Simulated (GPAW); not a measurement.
# How little is enough? Convergence of the optics of SiO2

Aim: the local-field cutoff that the static response and the spectrum of SiO2 need.

Calculated with GPAW 26.7.0; DFT, PBE, plane-wave PAW (GPAW data sets), scalar-relativistic, RPA, optical limit.

## Step 1: Starting point

The structure is trigonal, space group P3_221 (No. 154). The conventional cell has a = 4.916 Å, b = 4.916 Å, c = 5.408 Å, α = 90.00°, β = 90.00°, γ = 120.00°. Si has 4 O at 1.61 Å nearest. Nearest to O lie 2 Si at 1.61 Å. Farther neighbours and most contacts between anions are not listed.

## Step 2: Ground state

The self-consistent density comes first; it also tells whether there is a gap, which decides the occupations and the need for a Drude term.

gs.py reads:

```python
from ase import Atoms
from ase.dft.bandgap import bandgap
from gpaw import GPAW, PW, FermiDirac

atoms = Atoms(['Si', 'Si', 'Si', 'O', 'O', 'O', 'O', 'O', 'O'],
              cell=[[4.916359999971, 0.000000000000, 0.000000000000],
                    [-2.458179999986, 4.257692654125, 0.000000000000],
                    [0.000000000000, 0.000000000000, 5.408400000000]],
              scaled_positions=[[0.530270000000, 0.530270000000, 0.000000000000],
                                [0.000000000000, 0.469730000000, 0.333333333333],
                                [0.469730000000, 0.000000000000, 0.666666666667],
                                [0.586460000000, 0.854040000000, 0.881086666667],
                                [0.145960000000, 0.732420000000, 0.547753333333],
                                [0.267580000000, 0.413540000000, 0.214420000000],
                                [0.854040000000, 0.586460000000, 0.118913333333],
                                [0.732420000000, 0.145960000000, 0.452246666667],
                                [0.413540000000, 0.267580000000, 0.785580000000]],
              pbc=[True, True, True])
atoms.calc = GPAW(mode=PW(550), xc='PBE', kpts={'size': (6, 6, 5), 'gamma': True},
                  occupations=FermiDirac(0.05), maxiter=150, txt='gs.txt')
print('energy (eV)', atoms.get_potential_energy())
print('Fermi level (eV)', atoms.calc.get_fermi_level())
print('valence electrons', atoms.calc.get_number_of_electrons())
print('gap (eV)', bandgap(atoms.calc, output=None)[0])
print('direct gap (eV)', bandgap(atoms.calc, direct=True, output=None)[0])
atoms.calc.write('gs.gpw')
```

On the command line:

```sh
$ OMP_NUM_THREADS=1 python gs.py
```

Numbers of over 12 decimals in the logs are rounded to 6 here.

Log:

```text
__  _  _
 | _ |_)|_||  |
 |__||  | ||/\| - 26.7.0

Versions:
  Python: 3.12.14
  ASE:    3.29.0
  Numpy:  2.5.5
  Scipy:  1.18.1
  Libxc:  7.0.0

Input parameters:
  mode=PW(ecut=550.0),
  kpts=MonkhorstPack(size=(6, 6, 5), gamma=True),
  maxiter=150,
  occupations=Occupations(name='fermi-dirac', width=0.05, fixmagmom=False),
  xc=XC(name='PBE')

Diagonalizing LCAO Hamiltonian
Converting LCAO to pw mode

[...]
|         31 |        13.655 |     0.000 |
|         32 |        14.518 |     0.000 |

Gap: 6.010 eV
Transition (v -> c):
  (s=0, k=36, n=23, [0.33, 0.33, 0.00]) -> (s=0, k=0, n=24, [0.00, 0.00, 0.00])
Direct/indirect transitions are different
Direct gap: 6.330 eV
Transition at: (s=0, k=0, n=23, [0.00, 0.00, 0.00])

--- standard output ---
energy (eV) -70.355975
Fermi level (eV) 2.681039
valence electrons 48.0
gap (eV) 6.010498
direct gap (eV) 6.329880
[key lines of the parts left out:]
Converged in 9 steps
Free energy:     -70.355975
dipole moment: (-5.237186, -9.071072, -11.522469)  # |e|*Ang
```

It took 1.9 min on 1 thread of Arm Neoverse V1, shared host; peak memory 0.31 GiB.

There is a gap, 6.01 eV on this mesh (points off the mesh can give less), so no carriers' term is needed.

## Step 3: Bands for the response

At the fixed density, many empty bands are solved on the mesh of the response, since the spectrum sums over them.

nscf.py reads:

```python
from ase.dft.bandgap import bandgap
from gpaw import GPAW, FermiDirac

calc = GPAW('gs.gpw').fixed_density(kpts={'size': (6, 6, 5), 'gamma': True}, nbands=72, convergence={'bands': 66},
                                    occupations=FermiDirac(0.001), txt='nscf.txt')
print('gap (eV)', bandgap(calc, output=None)[0])
print('direct gap (eV)', bandgap(calc, direct=True, output=None)[0])
print('top band over the Fermi level (eV)', min(calc.get_eigenvalues(kpt=k)[65] for k in range(len(calc.get_ibz_k_points()))) - calc.get_fermi_level())
calc.write('full.gpw', mode='all')
```

On the command line:

```sh
$ OMP_NUM_THREADS=1 python nscf.py
```

Log:

```text
Diagonalizing LCAO Hamiltonian
Converting LCAO to pw mode
convergence criteria:
- Maximum integral of absolute [eigenst]ate change: 4e-08 eV^2 / valence electron
maximum number of iterations: 150

SCF iterations
|iter     |      energy | eigst |  dens |
|iter:   1||             | +3.30 |       |
|iter:   2||             | +2.13 |       |
|iter:   3||             | +1.08 |       |
[...]
|iter:  19||             | -6.94 |       |
|iter:  20||             | -7.33 |       |
|iter:  21||             | -7.61c|       |
SCF steps: 21
  __  _  _
 | _ |_)|_||  |
 |__||  | ||/\| - 26.7.0

Versions:
  Python: 3.12.14
  ASE:    3.29.0
  Numpy:  2.5.5
  Scipy:  1.18.1
  Libxc:  7.0.0

Input parameters:
  mode=PW(ecut=550.0),
  convergence={'bands': 66},
  gpts=array([27, 27, 30]),
  kpts=MonkhorstPack(size=(6, 6, 5), gamma=True),
  maxiter=150,
  nbands=72,
  occupations=Occupations(name='fermi-dirac', width=0.001, fixmagmom=False),
  parallel={},
  xc=XC(name='PBE')

--- standard output ---
gap (eV) 6.010498
direct gap (eV) 6.329880
top band over the Fermi level (eV) 26.302198
```

It took 8.8 min on 1 thread; peak memory 0.46 GiB.

## Step 4: Dielectric function, RPA

Transitions between filled and empty bands, summed over the zone, give the optical response, so mesh, band count and broadening shape it.

The induced potential is part of this response.

df.py reads:

```python
from gpaw.response.df import DielectricFunction

df = DielectricFunction('full.gpw', frequencies={'type': 'nonlinear', 'domega0': 0.03, 'omega2': 8},
                        ecut=50,
                        eta=0.12,
                        nbands=66,
                        txt='df.txt')
for direction in ['x', 'z']:
    df.get_dielectric_function(xc='RPA', direction=direction, filename=f'df_{direction}.csv')
```

On the command line:

```sh
$ OMP_NUM_THREADS=1 python df.py
```

Log:

```text
Using integrator: PointIntegrator
NonLinearFrequencyDescriptor(from 0.000 to 48.709 eV, 462 points)
Nonperiodic BCs:  [False False False]
Using integrator: PointIntegrator
NonLinearFrequencyDescriptor(from 0.000 to 48.709 eV, 462 points)
Nonperiodic BCs:  [False False False]

Calculating chi0 body with:
    Ground state adapter containing:
    Number of spins: 1
    Number of kpoints: 180
    Number of irreducible kpoints: 55
    Number of completely occupied states: 24
    Number of partially occupied states: 24

    Linear response parametrization:
    q_c: [0.0, 0.0, 0.0]
[...]
Calculating chi0 optical extensions with:
    Ground state adapter containing:
    Number of spins: 1
    Number of kpoints: 180
    Number of irreducible kpoints: 55
    Number of completely occupied states: 24
    Number of partially occupied states: 24

    Linear response parametrization:
    Number of frequency points: 462
    Planewave cutoff: 50.0
    Number of bands: 66
    Number of planewaves: 85
    Broadening (eta): 0.12
Integrating chi0 head and wings.

Symmetries of q_c:
    Direct symmetries (Uq -> q): 2
    Indirect symmetries (TUq -> q): 2
In total 4 allowed symmetries.

55 groups of equivalent kpoints. 69.444444% reduction.

Integral kind: spectral function wings
```

Wall time 64 s (1 thread); peak memory 0.39 GiB.

Sum at mesh points, not converged in k; values under the direct gap are tails of Lorentzian lines. The Im ε by photon energy; read off at these points:

| photon energy (eV) | E ∥ x | E ∥ z |
| --- | --- | --- |
| 0.00 | 0 | 0 |
| 0.50 | 9.7e-4 | 0.00102 |
| 1.00 | 0.00197 | 0.00206 |
| 1.50 | 0.00302 | 0.00316 |
| 2.00 | 0.00416 | 0.00434 |
| 2.50 | 0.00541 | 0.00566 |
| 3.00 | 0.00683 | 0.00715 |
| 3.50 | 0.00849 | 0.00890 |
| 4.00 | 0.0105 | 0.0110 |
| 4.50 | 0.0130 | 0.0136 |
| 5.00 | 0.0162 | 0.0170 |
| 5.50 | 0.0206 | 0.0217 |
| 6.00 | 0.0273 | 0.0287 |
| 6.50 | 0.0409 | 0.0408 |
| 7.00 | 0.0719 | 0.0698 |
| 7.50 | 0.249 | 0.241 |
| 8.00 | 0.605 | 0.764 |
| 8.50 | 0.689 | 0.713 |
| 9.00 | 1.29 | 1.63 |
| 9.50 | 1.95 | 2.57 |
| 9.68 | 2.23 | 3.10 |
| 10.00 | 2.72 | 2.81 |
| 10.50 | 2.95 | 2.32 |
| 11.00 | 2.37 | 2.27 |
| 11.50 | 1.95 | 1.77 |
| 12.00 | 1.81 | 2.06 |
| 12.50 | 1.90 | 1.77 |
| 13.00 | 1.89 | 2.07 |
| 13.50 | 1.87 | 1.80 |

The Im ε (E ∥ x) has its highest peak at 10.4 eV. 

## Step 5: Local-field cutoff

This series holds local fields. The dielectric matrix grows with this cutoff, and its cost grows faster.

df.py reads:

```python
from gpaw.response.df import DielectricFunction

df = DielectricFunction('full.gpw', frequencies={'type': 'nonlinear', 'domega0': 0.03, 'omega2': 8},
                        ecut=15,
                        eta=0.12,
                        nbands=66,
                        txt='df.txt')
for direction in ['x']:
    df.get_dielectric_function(xc='RPA', direction=direction, filename=f'df_{direction}.csv')
```

The other runs of the series differ from it in this setting alone.

| local-field cutoff | electronic dielectric constant ε∞ along x | against the last (%) | curve against the last (%) | time | memory (GiB) |
| --- | --- | --- | --- | --- | --- |
| 15 eV | 2.391 | +3.76 | 14.2 | 9.8 min | 0.27 |
| 25 eV | 2.378 | +3.19 | 12.9 | 9.8 min | 0.28 |
| 35 eV | 2.321 | +0.75 | 8.0 | 9.9 min | 0.3 |
| 50 eV | 2.311 | +0.32 | 6.8 | 9.9 min | 0.39 |
| 70 eV | 2.308 | +0.17 | 2.7 | 9.9 min | 0.7 |
| 90 eV | 2.304 | +0.00 | 0.0 | 10 min | 1.2 |

The curve's departure is the area between Im ε of a run and of the last, over the area under the last, as far as both reach. Times are for 1 thread of Arm Neoverse V1, shared host, the bands' step included.

The runs together. Table of Im ε by photon energy; read off at these points:

| photon energy (eV) | 15 eV | 50 eV | 90 eV |
| --- | --- | --- | --- |
| 0.000 | 0 | 0 | 0 |
| 0.250 | 5.3e-4 | 4.9e-4 | 4.8e-4 |
| 0.500 | 0.00105 | 9.7e-4 | 9.6e-4 |
| 0.750 | 0.00159 | 0.00147 | 0.00145 |
| 1.000 | 0.00214 | 0.00197 | 0.00194 |
| 1.250 | 0.00270 | 0.00249 | 0.00245 |
| 1.500 | 0.00327 | 0.00302 | 0.00298 |
| 1.750 | 0.00387 | 0.00358 | 0.00352 |
| 2.000 | 0.00450 | 0.00416 | 0.00409 |
| 2.250 | 0.00515 | 0.00476 | 0.00468 |
| 2.500 | 0.00585 | 0.00541 | 0.00532 |
| 2.750 | 0.00659 | 0.00609 | 0.00599 |
| 3.000 | 0.00738 | 0.00683 | 0.00671 |
| 3.250 | 0.00824 | 0.00762 | 0.00748 |
| 3.500 | 0.00917 | 0.00849 | 0.00833 |
| 3.750 | 0.0102 | 0.00944 | 0.00925 |
| 4.000 | 0.0113 | 0.0105 | 0.0103 |
| 4.250 | 0.0126 | 0.0116 | 0.0114 |
| 4.500 | 0.0140 | 0.0130 | 0.0127 |
| 4.750 | 0.0156 | 0.0145 | 0.0141 |
| 5.000 | 0.0174 | 0.0162 | 0.0158 |
| 5.250 | 0.0195 | 0.0182 | 0.0177 |
| 5.500 | 0.0221 | 0.0206 | 0.0200 |
| 5.750 | 0.0252 | 0.0236 | 0.0229 |
| 6.000 | 0.0291 | 0.0273 | 0.0264 |
| 6.250 | 0.0347 | 0.0328 | 0.0316 |
| 6.500 | 0.0430 | 0.0409 | 0.0392 |
| 6.750 | 0.0569 | 0.0549 | 0.0523 |
| 7.000 | 0.0739 | 0.0719 | 0.0683 |
| 7.250 | 0.110 | 0.109 | 0.102 |
| 7.500 | 0.246 | 0.249 | 0.232 |
| 7.750 | 0.321 | 0.324 | 0.298 |
| 8.000 | 0.591 | 0.605 | 0.553 |
| 8.250 | 0.847 | 0.871 | 0.797 |
| 8.500 | 0.679 | 0.689 | 0.635 |
| 8.750 | 0.921 | 0.926 | 0.835 |
| 9.000 | 1.31 | 1.29 | 1.15 |
| 9.250 | 1.75 | 1.69 | 1.52 |
| 9.500 | 2.10 | 1.95 | 1.77 |
| 9.750 | 2.43 | 2.25 | 2.08 |
| 10.000 | 3.01 | 2.72 | 2.55 |
| 10.250 | 3.20 | 2.86 | 2.79 |
| 10.376 | 3.36 | 3.02 | 3.02 |
| 10.448 | 3.33 | 3.02 | 3.09 |
| 10.500 | 3.24 | 2.95 | 3.07 |
| 10.750 | 2.89 | 2.62 | 2.86 |
| 11.000 | 2.57 | 2.37 | 2.68 |
| 11.250 | 2.31 | 2.10 | 2.42 |
| 11.500 | 2.25 | 1.95 | 2.25 |
| 11.750 | 2.23 | 1.81 | 2.01 |
| 12.000 | 2.40 | 1.81 | 1.90 |
| 12.181 | 2.49 | 1.89 | 1.89 |
| 12.250 | 2.45 | 1.88 | 1.86 |
| 12.500 | 2.44 | 1.90 | 1.83 |
| 12.750 | 2.39 | 1.95 | 1.85 |
| 13.000 | 2.23 | 1.89 | 1.81 |
| 13.250 | 2.14 | 1.85 | 1.81 |
| 13.500 | 2.19 | 1.87 | 1.84 |
| 13.750 | 2.19 | 1.97 | 1.93 |

From 35 eV on, the result stays within 1 % of the last run, at 97 % of its time. The whole curve is within 5 % from 70 eV on.

## Step 6: Results

| Quantity | Value |
| --- | --- |
| local-field cutoff | 35 eV (2.321, 9.9 min) |

**Reading.** Settings that hold the static response within 1 %: local-field cutoff: 35 eV. The cheapest run is off by 3.8 %. For the whole curve within 5 %: local-field cutoff: 70 eV. The other settings weren't varied here. Convergence concerns the numerics only. Excitons and phonon-assisted transitions are missing; PBE gaps are as a rule too small, which pulls the onset down and ε∞ up. In this version of GPAW the matrix elements of the optical limit are incomplete, which can lower ε − 1 by up to a tenth where first-row anions or d states rule, and shift it by more in d metals. In the base run the sum runs over mesh points 0.25 Å⁻¹ apart with no interpolation, so peaks are partly noise of the mesh and static values carry its error.

[Machine, clock and banner lines and Python warnings are left out of the logs.]

[Logs are printed without paths, hosts, clocks, repeated set-up lines and the standing remarks that a program may print on its own settings, such as how far it seeks lower states.]

[Hosts, paths, dates, database ids (printed as entryN), source tags and the programs' standing remarks are cut or masked in the printed files.]
